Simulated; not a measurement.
# H_S in MgSc2S4 (Fd-3m), charge +2, part 2 of 2

One charge state (+2) of a hydrogen on a lattice site in MgSc2S4 (Fd-3m), run in a cell of 56 host atoms with 1 S taken out and 1 H put in.

Plane-wave PAW DFT, PBEsol; relaxation and single points of a defect supercell at fixed charge in a uniform background.

So far: The starting structure; Relaxation, PBEsol.

**3. Single point on the relaxed structure**

Level of this step: plane-wave PAW DFT, PBEsol; single point of a charged defect supercell on the structure relaxed with PBEsol.

The relaxed structure is kept and the sampling changed to a 2×2×2 shifted mesh. This run also reports how far each state near the gap is spread, and the spin density at the nuclei.

The sampling is now a 2×2×2 shifted mesh.

Contents of qp2_M1.point/input.yaml:

```yaml
crystal:
  checkpoint: "../qp2_M1.relax.run"
  host: checkpoint
total_charge: 2
basis:
  ecutwfc: 420
  xc_grid: 2
hamiltonian:
  xc: pbesol
kpoints:
  mp_grid: { grid: [2, 2, 2], shift: [0.5, 0.5, 0.5] }
magnetization:
  spin_polarized: true
  initial_magnetization: 1
  spin_locking: { lock_magnetization: hard }
scf:
  occupations: { method: fermi_dirac, width: 0.01 }
  max_iter: 60
output:
  forces: true
  eigenvalues: true
  charged_corrections:
    epsilon: 6.61
    static_epsilon: 15.67
    defect_position: [0.383083, 0.616917, 0.616917]
  eigenstates: { localisation: true }
  populations: true
  efg: {}
checkpoint:
  read: "../qp2_M1.relax.run"
  write: "../qp2_M1.point.run"
  compress: false
  write_wavefunctions: false
  write_every: 100000
```

The run is started by

```bash
dft run input.yaml --threads 4 --pin off --max-ram 7536MiB --backend cpu --events-out ev --progress --plain --runs-dir out
```

Numbers of over 12 decimals in the logs are rounded to 6 here.

What it wrote:

```text
[...]
crystal.checkpoint: the structure is that of <dir>, a `relax` run, at its step 13: its result, under pbesol at a charge of 2 e; 56 atoms read, 0 with a starting moment; crystal.structure_sha256 for this input is
[...]
Crystal: 56 atoms, lattice volume = 1184.527 Å³
Basis set: ecut = 420 eV, 23031 PW (Γ), exchange–correlation on 144×144×144 points (8 copies of the dense FFT grid, shifted against one another)
Bands: 277, of which v1, the nominal top of the filled ones, is band 221 counted from 1 (220 counted from 0)
Symmetry: 1 space group operations
[...]
k-points: 4 of 8 (time reversal used)
[...]
Stability of the state it starts from, as read at its close in the collinear treatment: not read negative (Ritz values of 1 − χ₀K, real part plus size of imaginary part, from 0.90 to 1.1, by its mixing steps under no symmetry); [...]
Starting moments: Σ|m| = 1 μB on 56 of 56 sites; this step starts from the density that it was given
[...]
iter 1 solved again at ethr=6.37e-6 eV; its pass at ethr=3.10e-3 eV (dr2=2.81e-2 eV) is discarded
SCF iter   1: F=—  HF=-76637.704733 eV  |F-HF|=—  |Δ(HF+E_count)|=         —  Δρ=1.13e-3 (↑3.00e-4 ↓1.13e-3)  dr2=2.81e-2  dr2_m=3.97e-3  M=1.000 μB ∫|m|=1.061 μB  β_m=0.30  ethr=6.37e-6  ⟨swp⟩=6.0  Hψ=13657  notcnv=0
[...]
spin=Collinear: Kerker preconditioning applied to the charge; magnetization (m = ρ↑ − ρ↓) channel mixes plain (no charge-response kernel on spin).
SCF iter   2: F=—  HF=-76637.703814 eV  |F-HF|=—  |Δ(HF+E_count)|=   9.19e-4  Δρ=8.22e-4 (↑2.38e-4 ↓8.22e-4)  dr2=1.67e-2  dr2_m=2.16e-3  M=1.000 μB ∫|m|=1.059 μB  β_m=0.65  ethr=6.36e-6  ⟨swp⟩=1.2  Hψ=2219  notcnv=0
[...]
SCF iter  10: F=-76637.702872 eV  HF=-76637.702872 eV  |F-HF|=1.01e-8  |Δ(HF+E_count)|=   2.04e-9  Δρ=3.41e-7 (↑3.01e-7 ↓3.41e-7)  dr2=1.98e-8  dr2_m=1.58e-10  M=1.000 μB ∫|m|=1.057 μB  ethr=2.27e-11  ⟨swp⟩=3.0  Hψ=4762  notcnv=0
SCF 1 converged in 10 iterations: F = -76637.702872 eV  dr2 = 1.98e-8
[...]
SCF converged after 10 iterations
[...]
Magnetization: 1.0000 μB (221.0000 up, 220.0000 down)
Absolute magnetization: 1.0595 μB (∫|ρ↑−ρ↓|, with the PAW one-centre terms)
[...]
Per-site moments (μB) at R_I (Å): [(0.000174424, 1.005881), (0.000667753, 1.000520), (0.000676114, 1.000876), [... 53 left out ...]
Free energy (F): -76637.702872 eV
[...]
Internal energy: -76637.690613 eV  (E = F + TS)
E sigma→0 (E₀):  -76637.696742 eV
Entropy (-TS):   -0.012259 eV (-0.219 meV/atom)
Fermi energy:    5.602286 (↑ 6.585177, ↓ 5.602286) eV
[...]
--- Forces (eV/Å), atoms counted from 1 ---
  atom   1  Mg    -0.02311957    -0.01172122    -0.01374089
  atom   2  Mg    -0.01487233     0.01205031    -0.00197188
  [... 3 atoms left out ...]
  atom   6  Mg     0.00394541     0.02047746     0.00220403
  [... 5 atoms left out ...]
  atom  12  Sc     0.02831060     0.01078802    -0.00211321
  atom  13  Sc     0.02296671     0.00929174     0.00600011
  [... 4 atoms left out ...]
  atom  18  Sc     0.03690584     0.01261518     0.01996622
  [... 7 atoms left out ...]
  atom  26  H      0.01227614    -0.01444770    -0.00762957
  [... 2 atoms left out ...]
  atom  29  S     -0.02177147    -0.01664874     0.00979920
  atom  30  S     -0.00057633    -0.00371975    -0.02956951
  [... 9 atoms left out ...]
  atom  40  S     -0.01388495     0.00108018    -0.01078208
  atom  41  S      0.00034737     0.00702607    -0.01594320
  [... 13 atoms left out ...]
  atom  55  S     -0.02123154     0.01790663    -0.01753220
  [... 1 atom left out ...]
  max |Σ_I F_I| component: 2.21e-5 eV/Å
--- PAW observables at the nuclei: V_zz in 10²¹ V/m², potentials from the cell's mean, atoms counted from 1 ---
  [... 10 lines on atoms farther from the defect left out ...]
  atom   6  Mg V_zz =    -0.239073   η = 0.1366   by run symmetry: allowed
            electrostatic potential = -1099.812264 V   contact ρ = 7762.888565 e/Å³   contact ρ_s (e/Å³): all electrons +0.008688, valence +0.008675
  [... 10 lines on atoms farther from the defect left out ...]
  atom  12  Sc V_zz =    +4.361682   η = 0.0967   by run symmetry: allowed
[...]
atom  13  Sc V_zz =    +4.376991   η = 0.1024   by run symmetry: allowed
[...]
atom  18  Sc V_zz =    +4.309932   η = 0.0900   by run symmetry: allowed
[...]
atom  26  H  V_zz =    +0.221798   η = 0.0569   by run symmetry: allowed
[...]
atom  29  S  V_zz =    +1.508456   η = 0.6993   by run symmetry: allowed
[...]
atom  30  S  V_zz =    +1.458062   η = 0.8874   by run symmetry: allowed
[...]
atom  40  S  V_zz =    +2.031968   η = 0.2784   by run symmetry: allowed
[...]
atom  41  S  V_zz =    +1.978511   η = 0.3333   by run symmetry: allowed
[...]
atom  55  S  V_zz =    +1.938699   η = 0.3910   by run symmetry: allowed
[...]
--- Charged-cell corrections in eV (Makov–Payne, q = +2.000 e, ε = 6.610 of the electrons, 15.670 with the ions) ---
[...]
E_corr1          = +1.168343  (monopole, q²α_M/2εL)
  F Makov-Payne    = n/a  (the rows are of the electrons' constant alone; dft place-levels tells what screens the charge)
[...]
--- Band table (eV; the first three rows and the last of 8) ---
[...]
[... further k-points left out ...]
--- Löwdin populations: 56 sites ---
  site symbol       q [e]    m [muB]
     0     Mg      8.5474    -0.0010
     1     Mg      8.5513    -0.0006
  [... 3 atoms left out ...]
     5     Mg      8.5699     0.0004
  [... 5 atoms left out ...]
    11     Sc     10.1475     0.0008
    12     Sc     10.1501     0.0011
  [... 4 atoms left out ...]
    17     Sc     10.1496     0.0009
  [... 7 atoms left out ...]
    25      H      1.4721     0.0005
  [... 2 atoms left out ...]
    28      S      6.6772     0.0263
    29      S      6.6756     0.0285
  [... 9 atoms left out ...]
    39      S      6.6713     0.0202
    40      S      6.6722     0.0201
  [... 13 atoms left out ...]
    54      S      6.6728     0.0217
  [... 1 atom left out ...]
  spilling = 0.004774 (of n_electrons = 441.000000)
```

Run time: 3.3 min. Hardware: 4 threads of Arm Neoverse V2, shared host; peak memory 6.1 GiB; 12 min of CPU time.

Under PBEsol at a 2×2×2 shifted mesh the largest force component on this structure is 0.05 eV/Å.

States next to the filling edge at the first k-point, on the run's own zero (eigenstates.tsv). The participation number counts the atoms that a state is spread over, of 56; bands count from 0.

| spin | band | energy (eV) | occupation | participation | largest share on | share |
| --- | --- | --- | --- | --- | --- | --- |
| down | 214 | 5.084 | 1.00 | 27.0 | S38 | 0.07 |
| down | 215 | 5.097 | 1.00 | 31.1 | S54 | 0.09 |
| down | 216 | 5.256 | 1.00 | 34.4 | S35 | 0.05 |
| down | 217 | 5.321 | 1.00 | 26.0 | S31 | 0.09 |
| down | 218 | 5.369 | 1.00 | 29.7 | S29 | 0.07 |
| down | 219 | 5.602 | 0.50 | 32.7 | S32 | 0.06 |
| down | 220 | 5.614 | 0.24 | 31.6 | S32 | 0.07 |
| down | 221 | 7.641 | 0.00 | 36.2 | Sc12 | 0.05 |
| down | 222 | 7.714 | 0.00 | 27.3 | Sc18 | 0.07 |
| down | 223 | 7.740 | 0.00 | 28.6 | Sc20 | 0.06 |
| down | 224 | 7.892 | 0.00 | 27.8 | Sc16 | 0.07 |
| up | 215 | 5.073 | 1.00 | 30.9 | S54 | 0.09 |
| up | 216 | 5.229 | 1.00 | 34.2 | S42 | 0.05 |
| up | 217 | 5.291 | 1.00 | 26.2 | S31 | 0.09 |
| up | 218 | 5.339 | 1.00 | 29.9 | S29 | 0.07 |
| up | 219 | 5.570 | 1.00 | 33.4 | S32 | 0.06 |
| up | 220 | 5.579 | 1.00 | 32.2 | S32 | 0.06 |
| up | 221 | 7.638 | 0.00 | 36.3 | Sc12 | 0.05 |
| up | 222 | 7.710 | 0.00 | 27.3 | Sc18 | 0.07 |
| up | 223 | 7.736 | 0.00 | 28.6 | Sc20 | 0.06 |
| up | 224 | 7.888 | 0.00 | 27.9 | Sc16 | 0.07 |
| up | 225 | 7.923 | 0.00 | 30.9 | Sc23 | 0.05 |

Löwdin populations of the atoms near the centre, and their excess over far atoms of the same element, which can also hold differences between inequivalent host sites (the log counts sites from 0):

| atom | distance from the centre (Å) | electrons | excess |
| --- | --- | --- | --- |
| H26 | 0.02 | 1.472 | - |
| Mg6 | 2.10 | 8.570 | 0.021 |
| Sc12 | 2.64 | 10.148 | -0.001 |
| Sc18 | 2.65 | 10.150 | 0.001 |
| Sc13 | 2.66 | 10.150 | 0.002 |
| S40 | 3.42 | 6.671 | 0.007 |
| S55 | 3.42 | 6.673 | 0.008 |
| S41 | 3.42 | 6.672 | 0.008 |

The atoms' spheres hold 0.71 of the 1 μB, none over 0.04 μB.

Contact couplings A = (2/3) μ0 ge μB gN μN ρs / (2S h), for each element's most abundant magnetic isotope:

| atom | isotope | distance from the centre (Å) | contact spin density (e/Å³) | A (MHz) |
| --- | --- | --- | --- | --- |
| Sc19 | 45Sc | 7.77 | -0.0187 | -3.0 |
| Sc15 | 45Sc | 7.79 | -0.0182 | -2.9 |
| Sc11 | 45Sc | 7.78 | -0.0182 | -2.9 |
| Sc24 | 45Sc | 4.63 | -0.0173 | -2.8 |
| Sc16 | 45Sc | 5.90 | -0.0172 | -2.8 |
| Sc22 | 45Sc | 4.64 | -0.0172 | -2.8 |
| Sc14 | 45Sc | 5.90 | -0.0160 | -2.6 |
| Sc20 | 45Sc | 5.91 | -0.0160 | -2.6 |
| Sc21 | 45Sc | 4.62 | -0.0156 | -2.5 |
| Sc9 | 45Sc | 5.90 | -0.0155 | -2.5 |

From the caveats of place-levels on the PBEsol run of this state at a 2×2×2 shifted mesh, each cut to its opening words:

- charge +2 (1 μB): it parts from the run at its places by a charge that spreads by about 4.3 Å along one vector (1.8 Å or more is wide), by its potential at epsilon 6.61, taken [...]
- charge +2 (1 μB): a band-filling correction moves a carrier to the host's band edge, which changes its energy by -0.342 eV

**4. Summary of results**

| Quantity | Value |
| --- | --- |
| charge | +2 |
| total moment | 1.00 μB, locked in the input |
| energy gained in the first finished relaxation of this state as set up | 0.62 eV, from the randomly displaced start |
| largest displacement from the ideal sites | 0.35 Å |
| neighbours of H26 | Mg 2.10, Sc 2.63, Sc 2.64, Sc 2.68, S 3.41, S 3.42, S 3.43 Å |
| move of H26 off its site | 0.02 Å |
| states at the filling edge | filled in part |

What this shows: At charge +2 the cell relaxes by 0.62 eV from its start (a figure that depends in part on that start) in its first finished relaxation; after the last one (PBEsol) atoms stand up to 0.35 Å from the ideal sites. place-levels (PBEsol) holds charge +2 at 1 μB, and puts (+2/+1) at 0.00 eV (with band filling) above the valence top, with a gap of 1.46 eV. The energy fell by 0.624 eV from the randomly displaced start; against the sites as typed, Mg6 ends farthest off, by 0.35 Å, once the mean shift is taken out. Against a neutral run at the same places, place-levels reads the difference in charge as wide (4.31 Å where it is widest against the cell, wide from 1.83 Å); the carrier so read can be that of either run. Under PBEsol at a 2×2×2 shifted mesh, some levels at the filling edge are filled in part, under a smearing of 0.01 eV. Under PBEsol at a 2×2×2 shifted mesh, the place-levels run that reads this state adds a band-filling term of -0.34 eV, which it does where it finds carriers beyond a band edge of the host. Under PBEsol the spin or a carrier reads as spread out; as far as it is, those hyperfine couplings shrink as the cell grows and aren't those of a centre alone. Limits: PBEsol makes the gap too small and tends to spread out bound carriers.

[Logs are printed without paths, hosts, clocks, repeated set-up lines and the standing remarks that a program may print on its own settings, such as how far it seeks lower states.]

[Hosts, paths, dates, database ids (printed as entryN), source tags and the programs' standing remarks are cut or masked in the printed files.]

[A defect's name tells the site on which it was built; relaxed atoms can leave that site.]

[For some hosts the program warned that the k-mesh of the response run may be too coarse for force constants and the static dielectric constant; such warnings are not shown here.]
